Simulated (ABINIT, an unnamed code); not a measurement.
## How the form of the self-energy moves the gap of PbI2 (P-3m1)

Wanted: the gap of PbI2 (P-3m1) under several approximations, with cost.

Calculated with ABINIT 10.8.3; PBE and many-body steps on it, plane waves.

### Step 1. The starting structure

It takes space group P-3m1 (No. 164, trigonal). The conventional cell has a = 4.555 Å, b = 4.555 Å, c = 6.977 Å, α = 90.00°, β = 90.00°, γ = 120.00°. Nearest to Pb lie 6 I at 3.21 Å. Nearest to I lie 3 Pb at 3.21 Å. Farther neighbours and most contacts between anions are not listed.

The cell and positions come from the Crystallography Open Database and are kept as given unless a step says otherwise. Spin-orbit coupling is left out unless a step names it.

### Step 2. Empty states on the mesh, 3×3×2 mesh, 728 bands

This step: ABINIT 10.8.3; DFT, PBE, plane waves, norm-conserving pseudopotentials.

The sums over transitions need many empty states on a uniform mesh; this step solves for them.

run.abi

```
acell 3*1.0 Angstrom
rprim 
  4.554999999978 0.000000000005 0.000000000000
  -2.277499999993 3.944745714217 0.000000000000
  0.000000000000 0.000000000000 6.977000000000
ntypat 2
znucl 82 53
natom 3
typat 1 2 2
xred 
  0.000000000000 0.000000000000 0.000000000000
  0.333333333333 0.666666666667 0.265000000000
  0.666666666667 0.333333333333 0.735000000000
pp_dirpath "pseudos"
pseudos "Pb.upf, I.upf"
ecut 34
ngkpt 3 3 2
nshiftk 1
shiftk 0 0 0
kptopt 1
chksymbreak 0
iscf -2
irdden 1
istwfk *1
nband 728
nbdbuf 66
tolwfr 1e-09
nstep 60
prtvol 0
indata_prefix "in"
outdata_prefix "out"
tmpdata_prefix "tmp"
```

The run is started by

```bash
$ OMP_NUM_THREADS=2 mpirun -n 6 abinit run.abi > log
```

Numbers of over 12 decimals in the logs are rounded to 6 here.

What it wrote:

```text
.Version 10.8.3 of ABINIT. v10.8.2 released Aug 2026.

 Symmetries : space group P-3 m 1 (#164); Bravais hP (primitive hexag.)
[... echo of the input left out ...]
== DATASET  1 ==================================================================
-   mpi_nproc: 6, omp_nthreads: 2 (-1 if OMP is not activated)

--- !DatasetInfo
iteration_state: {dtset: 1, }
dimensions: {natom: 3, nkpt: 6, mband: 728, nsppol: 1, nspinor: 1, nspden: 1, mpw: 8051, }
cutoff_energies: {ecut:  34.0, pawecutdg:  -1.0, }
[...]
6.43866    6.43866    6.44185    6.45098    6.45990    6.45994    6.46713    6.46721
   6.48401    6.55165    6.55542    6.55702    6.56356    6.56532    6.56930    6.58092
 prteigrs : prtvol=0 or 1, do not print more k-points.

== END DATASET(S) ==============================================================
================================================================================

 -outvars: echo values of variables after computation  --------
            nband         728
             nkpt           6
          spgroup         164
 [... the other variables as echoed above ...]

 Calculation completed.
```

It took 6.5 min on 6 MPI ranks of Arm Neoverse V2, shared host; peak memory 1.1 GiB; 62 min of CPU time.

This step gave:

```
gap                                                           : 2.234 eV
k of the valence top                                          : 0, 0, 0.5
k of the conduction bottom                                    : 0, 0, 0.5
least direct gap                                              : 2.234 eV
k points computed                                             : 6
lowest point of the top converged band, above the valence top : 159.3616 eV
```

On this mesh the gap is 2.234 eV.

The density comes from a self-consistent run that is not shown.

### Step 3. Screening, 3×3×2 mesh, 291 bands, screening to 176.9 eV

The RPA dielectric matrix is built and inverted for each q.

This step: RPA screening on PBE, plane waves, norm-conserving pseudopotentials.

Changes to run.abi since step 2:

```diff
@@ -21,10 +21,11 @@
 chksymbreak 0
-iscf -2
-irdden 1
 istwfk *1
-nband 728
-nbdbuf 66
-tolwfr 1e-09
-nstep 60
-prtvol 0
+occopt 1
+irdwfk 1
+optdriver 3
+nband 291
+ecuteps 6.5
+inclvkb 2
+awtr 1
+symchi 1
 indata_prefix "in"
```

The run is started by

```bash
$ OMP_NUM_THREADS=1 mpirun -n 16 abinit run.abi > log
```

What it wrote:

```text
.Version 10.8.3 of ABINIT. v10.8.2 released Aug 2026.

 Symmetries : space group P-3 m 1 (#164); Bravais hP (primitive hexag.)
[... echo of the input left out ...]
== DATASET  1 ==================================================================
-   mpi_nproc: 16, omp_nthreads: 1 (-1 if OMP is not activated)

--- !DatasetInfo
iteration_state: {dtset: 1, }
dimensions: {natom: 3, nkpt: 6, mband: 291, nsppol: 1, nspinor: 1, nspden: 1, mpw: 8051, }
cutoff_energies: {ecut:  34.0, pawecutdg:  -1.0, }
electrons: {nelect:   7.20000000E+01, charge:   0.00000000E+00, occopt:   1.00000000E+00, tsmear:   1.00000000E-02, }

 SCREENING: Calculation of the susceptibility and dielectric matrices

 Based on a program developped by R.W. Godby, V. Olevano, G. Onida, and L. Reining.
 Incorporated in ABINIT by V. Olevano, G.-M. Rignanese, and M. Torrent.
.Using double precision arithmetic ; gwpc =  8

[... cell and pseudopotentials left out ...]
--------------------------------------------------------------------------------

 ==== K-mesh for the wavefunctions ====
 Number of points in the irreducible wedge :     6
[... list of points left out ...]
 Together with 12 symmetry operations and time-reversal symmetry
 yields    18 points in the full Brillouin Zone.

 ==== Q-mesh for the screening function ====
 Number of points in the irreducible wedge :     6
[... list of points left out ...]
 Together with 12 symmetry operations and time-reversal symmetry
 yields    18 points in the full Brillouin Zone.

 setmesh: FFT mesh size selected  =    30x   30x   50
          total number of points  =        45000

 vcoul_init : cutoff-mode = AUXILIARY_FUNCTION
 q-points for optical limit:   1
     1)      0.000010    0.000020    0.000030

- screening: taking advantage of time-reversal symmetry
- Maximum band index for partially occupied states nbvw = 36
- Remaining bands to be divided among processors   nbcw = 255
- Number of bands treated by each node ~15

 Number of electrons calculated from density =   72.0000; Expected =   72.0000
 average of density, n =  0.085106
 r_s =    1.4103
 omega_plasma =   28.1407 [eV]

 calculating chi0 at frequencies [eV] :
  1    0.000000E+00    0.000000E+00
  2    0.000000E+00    2.814074E+01

--------------------------------------------------------------------------------
  q-point number  1        q = ( 0.000000, 0.000000, 0.000000) [r.l.u.]
--------------------------------------------------------------------------------
[... chi0 elements left out ...]
 For q-point:  0.000010 0.000020 0.000030
  dielectric constant =   6.0888
  dielectric constant without local fields =   7.5594

  Average fulfillment of the sum rule on Im[epsilon] for q-point    1 :     72.84  [%]
[... wings left out ...]
  q-point number  2        q = ( 0.333333, 0.000000, 0.000000) [r.l.u.]
--------------------------------------------------------------------------------
[... chi0 elements left out ...]
  Average fulfillment of the sum rule on Im[epsilon] for q-point    2 :     76.55  [%]

 [... 4 further q-points ...]
```

Run time: 95 s. Hardware: 16 MPI ranks; peak memory 6 GiB; 25 min of CPU time.

Numbers from this step:

| Property | Result |
| --- | --- |
| ε∞ with local fields, on this mesh, along the program's q direction | 6.089 |
| the same without local fields | 7.559 |
| plasma frequency | 28.14 eV |
| plane waves in the screening matrix | 651 |

Local fields lower ε∞ by 19 %. On a Γ-centred mesh this coarse the value itself is usually too large, while a short band sum pulls it down.

### Step 4. G0W0, Godby-Needs plasmon pole

The self-energy is evaluated for the states that the input lists, and the levels follow from it, in one-shot runs by the linearised quasiparticle equation.

This step: G0W0 on PBE, plane waves, norm-conserving pseudopotentials.

Changes to run.abi since step 3:

```diff
@@ -24,8 +24,17 @@
 irdwfk 1
-optdriver 3
+optdriver 4
 nband 291
+gwcalctyp 0
+ecutsigx 34
+symsigma 1
+nkptgw 2
+kptgw 
+  0.0000000000 0.0000000000 0.5000000000
+  0.0000000000 0.0000000000 0.0000000000
+bdgw 
+  34 39
+  34 39
 ecuteps 6.5
-inclvkb 2
-awtr 1
-symchi 1
+irdscr 1
+ppmodel 1
 indata_prefix "in"
```

What it wrote:

```text
.Version 10.8.3 of ABINIT. v10.8.2 released Aug 2026.

 Symmetries : space group P-3 m 1 (#164); Bravais hP (primitive hexag.)
[... echo of the input left out ...]
== DATASET  1 ==================================================================
-   mpi_nproc: 16, omp_nthreads: 1 (-1 if OMP is not activated)

--- !DatasetInfo
iteration_state: {dtset: 1, }
dimensions: {natom: 3, nkpt: 6, mband: 291, nsppol: 1, nspinor: 1, nspden: 1, mpw: 8051, }
cutoff_energies: {ecut:  34.0, pawecutdg:  -1.0, }
electrons: {nelect:   7.20000000E+01, charge:   0.00000000E+00, occopt:   1.00000000E+00, tsmear:   1.00000000E-02, }

 SIGMA: Calculation of the GW corrections

 Based on a program developped by R.W. Godby, V. Olevano, G. Onida, and L. Reining.
 Incorporated in ABINIT by V. Olevano, G.-M. Rignanese, and M. Torrent.
.Using double precision arithmetic ; gwpc =  8

[... cell and pseudopotentials left out ...]
--------------------------------------------------------------------------------

 ==== K-mesh for the wavefunctions ====
 Number of points in the irreducible wedge :     6
[... list of points left out ...]
 Together with 12 symmetry operations and time-reversal symmetry
 yields    18 points in the full Brillouin Zone.

 ==== Q-mesh for screening function ====
 Number of points in the irreducible wedge :     6
[... list of points left out ...]
 Together with 12 symmetry operations and time-reversal symmetry
 yields    18 points in the full Brillouin Zone.

 vcoul_init : cutoff-mode = AUXILIARY_FUNCTION
 q-points for optical limit:   1
     1)      0.000010    0.000020    0.000030
 setmesh: FFT mesh size selected  =    40x   40x   72
          total number of points  =       115200

 Number of electrons calculated from density =   72.0000; Expected =   72.0000
 average of density, n =  0.085106
 r_s =    1.4103
 omega_plasma =   28.1407 [eV]

 === KS Band Gaps ===
  >>>> For spin  1
   Minimum direct gap =   2.2338 [eV], located at k-point      :   0.0000  0.0000  0.5000
   Fundamental gap    =   2.2338 [eV], Top of valence bands at :   0.0000  0.0000  0.5000
                                       Bottom of conduction at :   0.0000  0.0000  0.5000
 SIGMA fundamental parameters:
 PLASMON POLE MODEL  1
 number of plane-waves for SigmaX                 8051
 number of plane-waves for SigmaC and W            651
 number of plane-waves for wavefunctions          8051
 number of bands                                   291
 number of independent spin polarizations            1
 number of spinorial components                      1
 number of k-points in IBZ                           6
 number of q-points in IBZ                           6
 number of symmetry operations                      12
 number of k-points in BZ                           18
 number of q-points in BZ                           18
 number of frequencies for dSigma/dE                 9
 frequency step for dSigma/dE [eV]                0.25
 number of omega for Sigma on real axis              0
 max omega for Sigma on real axis  [eV]           0.00
 zcut for avoiding poles [eV]                     0.10

 EPSILON^-1 parameters (SCR file):
 dimension of the eps^-1 matrix on file            651
 dimension of the eps^-1 matrix used               651
 number of plane-waves for wavefunctions          8051
 number of bands                                   291
 number of q-points in IBZ                           6
 number of frequencies                               2
 number of real frequencies                          1
 number of imag frequencies                          1

 matrix elements of self-energy operator (all in [eV])

 Perturbative Calculation

--- !SelfEnergy_ee
iteration_state: {dtset: 1, }
kpoint     : [   0.000,    0.000,    0.500, ]
spin       : 1
KS_gap     :    2.234
QP_gap     :    3.097
Delta_QP_KS:    0.863
data: !SigmaeeData |
     Band     E0 <VxcDFT>   SigX SigC(E0)      Z dSigC/dE  Sig(E)    E-E0       E
       34   3.214 -13.619 -16.284   1.677   0.797  -0.255 -14.407  -0.788   2.426
       35   3.214 -13.619 -16.284   1.677   0.797  -0.255 -14.407  -0.788   2.426
       36   3.966 -13.941 -15.803   1.098   0.803  -0.245 -14.554  -0.614   3.352
       37   6.200  -9.978  -6.277  -3.398   0.824  -0.214  -9.729   0.249   6.449
       38   7.163 -10.948  -7.106  -3.396   0.818  -0.222 -10.583   0.365   7.528
       39   7.163 -10.948  -7.106  -3.396   0.818  -0.222 -10.583   0.365   7.528

--- !SelfEnergy_ee
iteration_state: {dtset: 1, }
kpoint     : [   0.000,    0.000,    0.000, ]
spin       : 1
KS_gap     :    3.192
QP_gap     :    4.189
Delta_QP_KS:    0.997
data: !SigmaeeData |
     Band     E0 <VxcDFT>   SigX SigC(E0)      Z dSigC/dE  Sig(E)    E-E0       E
[...]
37   6.445 -10.167  -6.467  -3.372   0.821  -0.217  -9.897   0.270   6.715
       38   7.346 -11.220  -7.300  -3.443   0.816  -0.225 -10.830   0.390   7.736
       39   7.346 -11.220  -7.300  -3.443   0.816  -0.225 -10.830   0.390   7.736

== END DATASET(S) ==============================================================
================================================================================

 -outvars: echo values of variables after computation  --------
           etotal      0.0000000000E+00
            nband         291
             nkpt           6
          spgroup         164
 [... the other variables as echoed above ...]

 Calculation completed.
```

Run time: 26 s. Hardware: 16 MPI ranks; peak memory 5.5 GiB; 7 min of CPU time.

Numbers from this step:

```
G0W0 gap on the points computed              : 3.097 eV
starting gap on the mesh                     : 2.234 eV
k of the valence top                         : 0, 0, 0.5
k of the conduction bottom                   : 0, 0, 0.5
Z at the valence top                         : 0.803
Z at the conduction bottom                   : 0.824
least direct G0W0 gap on the computed points : 3.097 eV
```

The gap on the mesh goes from 2.23 eV to 3.10 eV, a correction of +0.86 eV.

### Step 5. G0W0, Engel-Farid plasmon pole

Changes to run.abi since step 4:

```diff
@@ -38,3 +38,3 @@
 irdscr 1
-ppmodel 1
+ppmodel 4
 indata_prefix "in"
```

What it wrote:

```text
.Version 10.8.3 of ABINIT. v10.8.2 released Aug 2026.

 Symmetries : space group P-3 m 1 (#164); Bravais hP (primitive hexag.)
[... echo of the input left out ...]
== DATASET  1 ==================================================================
-   mpi_nproc: 16, omp_nthreads: 1 (-1 if OMP is not activated)

--- !DatasetInfo
iteration_state: {dtset: 1, }
dimensions: {natom: 3, nkpt: 6, mband: 291, nsppol: 1, nspinor: 1, nspden: 1, mpw: 8051, }
cutoff_energies: {ecut:  34.0, pawecutdg:  -1.0, }
electrons: {nelect:   7.20000000E+01, charge:   0.00000000E+00, occopt:   1.00000000E+00, tsmear:   1.00000000E-02, }

 SIGMA: Calculation of the GW corrections

 Based on a program developped by R.W. Godby, V. Olevano, G. Onida, and L. Reining.
 Incorporated in ABINIT by V. Olevano, G.-M. Rignanese, and M. Torrent.
.Using double precision arithmetic ; gwpc =  8

[... cell and pseudopotentials left out ...]
--------------------------------------------------------------------------------

 ==== K-mesh for the wavefunctions ====
 Number of points in the irreducible wedge :     6
[... list of points left out ...]
 Together with 12 symmetry operations and time-reversal symmetry
 yields    18 points in the full Brillouin Zone.

 ==== Q-mesh for screening function ====
 Number of points in the irreducible wedge :     6
[... list of points left out ...]
 Together with 12 symmetry operations and time-reversal symmetry
 yields    18 points in the full Brillouin Zone.

 vcoul_init : cutoff-mode = AUXILIARY_FUNCTION
 q-points for optical limit:   1
     1)      0.000010    0.000020    0.000030
 setmesh: FFT mesh size selected  =    40x   40x   72
          total number of points  =       115200

 Number of electrons calculated from density =   72.0000; Expected =   72.0000
[...]
number of omega for Sigma on real axis              0
 max omega for Sigma on real axis  [eV]           0.00
 zcut for avoiding poles [eV]                     0.10

 EPSILON^-1 parameters (SCR file):
 dimension of the eps^-1 matrix on file            651
 dimension of the eps^-1 matrix used               651
 number of plane-waves for wavefunctions          8051
 number of bands                                   291
 number of q-points in IBZ                           6
 number of frequencies                               2
 number of real frequencies                          1
 number of imag frequencies                          1

 matrix elements of self-energy operator (all in [eV])

 Perturbative Calculation

--- !SelfEnergy_ee
iteration_state: {dtset: 1, }
kpoint     : [   0.000,    0.000,    0.500, ]
spin       : 1
KS_gap     :    2.234
QP_gap     :    3.180
Delta_QP_KS:    0.946
data: !SigmaeeData |
     Band     E0 <VxcDFT>   SigX SigC(E0)      Z dSigC/dE  Sig(E)    E-E0       E
       34   3.214 -13.619 -16.284   1.472   0.793  -0.260 -14.565  -0.946   2.267
       35   3.214 -13.619 -16.284   1.472   0.793  -0.260 -14.565  -0.946   2.267
       36   3.966 -13.941 -15.803   0.859   0.802  -0.247 -14.746  -0.805   3.161
[...]
--- !SelfEnergy_ee
iteration_state: {dtset: 1, }
kpoint     : [   0.000,    0.000,    0.000, ]
spin       : 1
KS_gap     :    3.192
QP_gap     :    4.237
Delta_QP_KS:    1.045
data: !SigmaeeData |
     Band     E0 <VxcDFT>   SigX SigC(E0)      Z dSigC/dE  Sig(E)    E-E0       E
[...]
38   7.346 -11.220  -7.300  -3.548   0.816  -0.226 -10.917   0.304   7.650
       39   7.346 -11.220  -7.300  -3.548   0.816  -0.226 -10.917   0.304   7.650

== END DATASET(S) ==============================================================
================================================================================

 -outvars: echo values of variables after computation  --------
           etotal      0.0000000000E+00
            nband         291
             nkpt           6
          spgroup         164
 [... the other variables as echoed above ...]

 Calculation completed.
```

The job ended after 22 s (16 MPI ranks; peak memory 4.3 GiB; 5.7 min of CPU time).

This step gave:

| Property | Result |
| --- | --- |
| G0W0 gap on the points computed | 3.18 eV |
| starting gap on the mesh | 2.234 eV |
| k of the valence top | 0, 0, 0.5 |
| k of the conduction bottom | 0, 0, 0.5 |
| Z at the valence top | 0.802 |
| Z at the conduction bottom | 0.826 |
| least direct G0W0 gap on the computed points | 3.18 eV |

Against G0W0 in ABINIT (3×3×2 mesh, 291 bands, screening to 176.9 eV, Godby-Needs plasmon pole), the gap moves by +0.083 eV.

(Continued in part 2 of 2.)

[Paths, hosts, dates, memory and timing lines, banners, echoed tables and standing remarks are left out of the program output.]

[Logs are printed without paths, hosts, clocks, repeated set-up lines and the standing remarks that a program may print on its own settings, such as how far it seeks lower states.]

[Runs of the session that timed out or met a known fault of the program may be left out.]

[Hosts, paths, dates, database ids (printed as entryN), source tags and the programs' standing remarks are cut or masked in the printed files.]

[G0W0 gaps are taken among the corrected bands and points alone; a level outside them can change the order at an edge.]

[Where the unnamed code stands beside ABINIT at settings called matched, ABINIT's density can come from a denser mesh and the files from another edition; pairs whose starting gaps differed by over 0.03 eV were left out, so agreement reads better than it is.]
